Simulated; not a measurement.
## Re (P6_3/mmc, 2 atoms in the cell): vibrational entropy S against temperature, fitted and tested on a withheld row

System: Re (P6_3/mmc, 2 atoms in the cell), 2 Re in the cell. Cell as run: a = 2.751, b = 2.751, c = 4.441 Å, angles 90.0, 90.0, 120.0°, 2 atoms. From the study “Re (P6_3/mmc, 2 atoms in the cell): from the cell to its phonons”.

Method: DFT PBEsol, scalar-relativistic, plane waves, PAW; PAW set soft_1. Settings shared by all rows: cutoff 420 eV, 21×21×12 k-mesh, 3×3×2 q-mesh, Methfessel-Paxton occupations, smearing width 0.2 eV, PAW set soft 1. The q mesh stands for a supercell only 8.3 Å across, so branches between the solved wavevectors are rough. Spin-orbit coupling is left out, which can matter for the heavy elements here. These are harmonic frequencies at zero temperature: anharmonic shifts, linewidths and thermal expansion are left out.

Harmonic thermodynamic functions per atom, from the density of states. Interpolated from a 3×3×2 q mesh, rough between the solved points.

Results; the value marked ? is withheld:

| temperature (K) | vibrational entropy S (J/mol-atom/K) |
| --- | --- |
| 0 | 0.00 |
| 50 | 3.25 |
| 100 | 12.51 |
| 200 | 26.93 |
| 300 | 36.45 |
| 400 | 43.41 |
| 500 | 48.88 |
| 600 | ? |
| 700 | 57.18 |
| 800 | 60.49 |
| 900 | 63.42 |
| 1000 | 66.03 |

**Question.** Choose a law, fit it, and give the withheld vibrational entropy S (temperature = 600 K).

**Law.** At high temperature the harmonic entropy is S = 3R [ln(T/θ₀) + 1] + b/T², with kθ₀ the geometric mean of ħω, so S − 3R ln T is a straight line in 1/T² (3R = 24.943 J/(mol K), T in K). Only rows from 300 K up are used. In symbols, S − 3R ln T = c0 + c1 (10⁴/T²), with vibrational entropy S in J/mol-atom/K.

**Fit.** Least squares on 7 rows: the means are 0.0388556 for 10⁴/T² and -106.142 for S − 3R ln T; the sums about the means are Sxx = 0.00819644 and Sxy = 0.036384. So c1 = Sxy/Sxx = 4.439 and c0 = -106.142 − c1 × 0.0388556 = -106.314.

| temperature (K) | 10⁴/T² | S − 3R ln T | computed | fit | computed − fit |
| --- | --- | --- | --- | --- | --- |
| 300 | 0.11111 | -105.8217 | 36.45 | 36.451 | -0.001 |
| 400 | 0.0625 | -106.0375 | 43.41 | 43.411 | -0.001 |
| 500 | 0.04 | -106.1335 | 48.88 | 48.877 | 0.003 |
| 700 | 0.020408 | -106.2262 | 57.18 | 57.183 | -0.003 |
| 800 | 0.015625 | -106.2469 | 60.49 | 60.492 | -0.002 |
| 900 | 0.012346 | -106.2549 | 63.42 | 63.416 | 0.004 |
| 1000 | 0.01 | -106.2729 | 66.03 | 66.033 | -0.003 |

The intercept is 3R (1 − ln θ₀), so θ₀ = exp(1 − c0/3R) = 193 K, or 134 cm⁻¹.

**Prediction.** At temperature = 600 K, 10⁴/T² = 0.027778, the fit gives S − 3R ln T = -106.1907, so the law predicts 53.370 J/mol-atom/K. The computed value is 53.37 J/mol-atom/K, within one unit of its last digit of the prediction. The row lies between fitted rows, so this is an interpolation.

Run time: 7.6 min on 4 threads of Intel Xeon at 2.50GHz (Skylake/Cascade Lake), shared host (DFPT phonons, PBEsol, Re, 2 atoms, k-mesh 21×21×12, cutoff 420 eV, q-mesh 3×3×2).

[Hosts, paths, dates, database ids (printed as entryN), source tags and the programs' standing remarks are cut or masked in the printed files.]
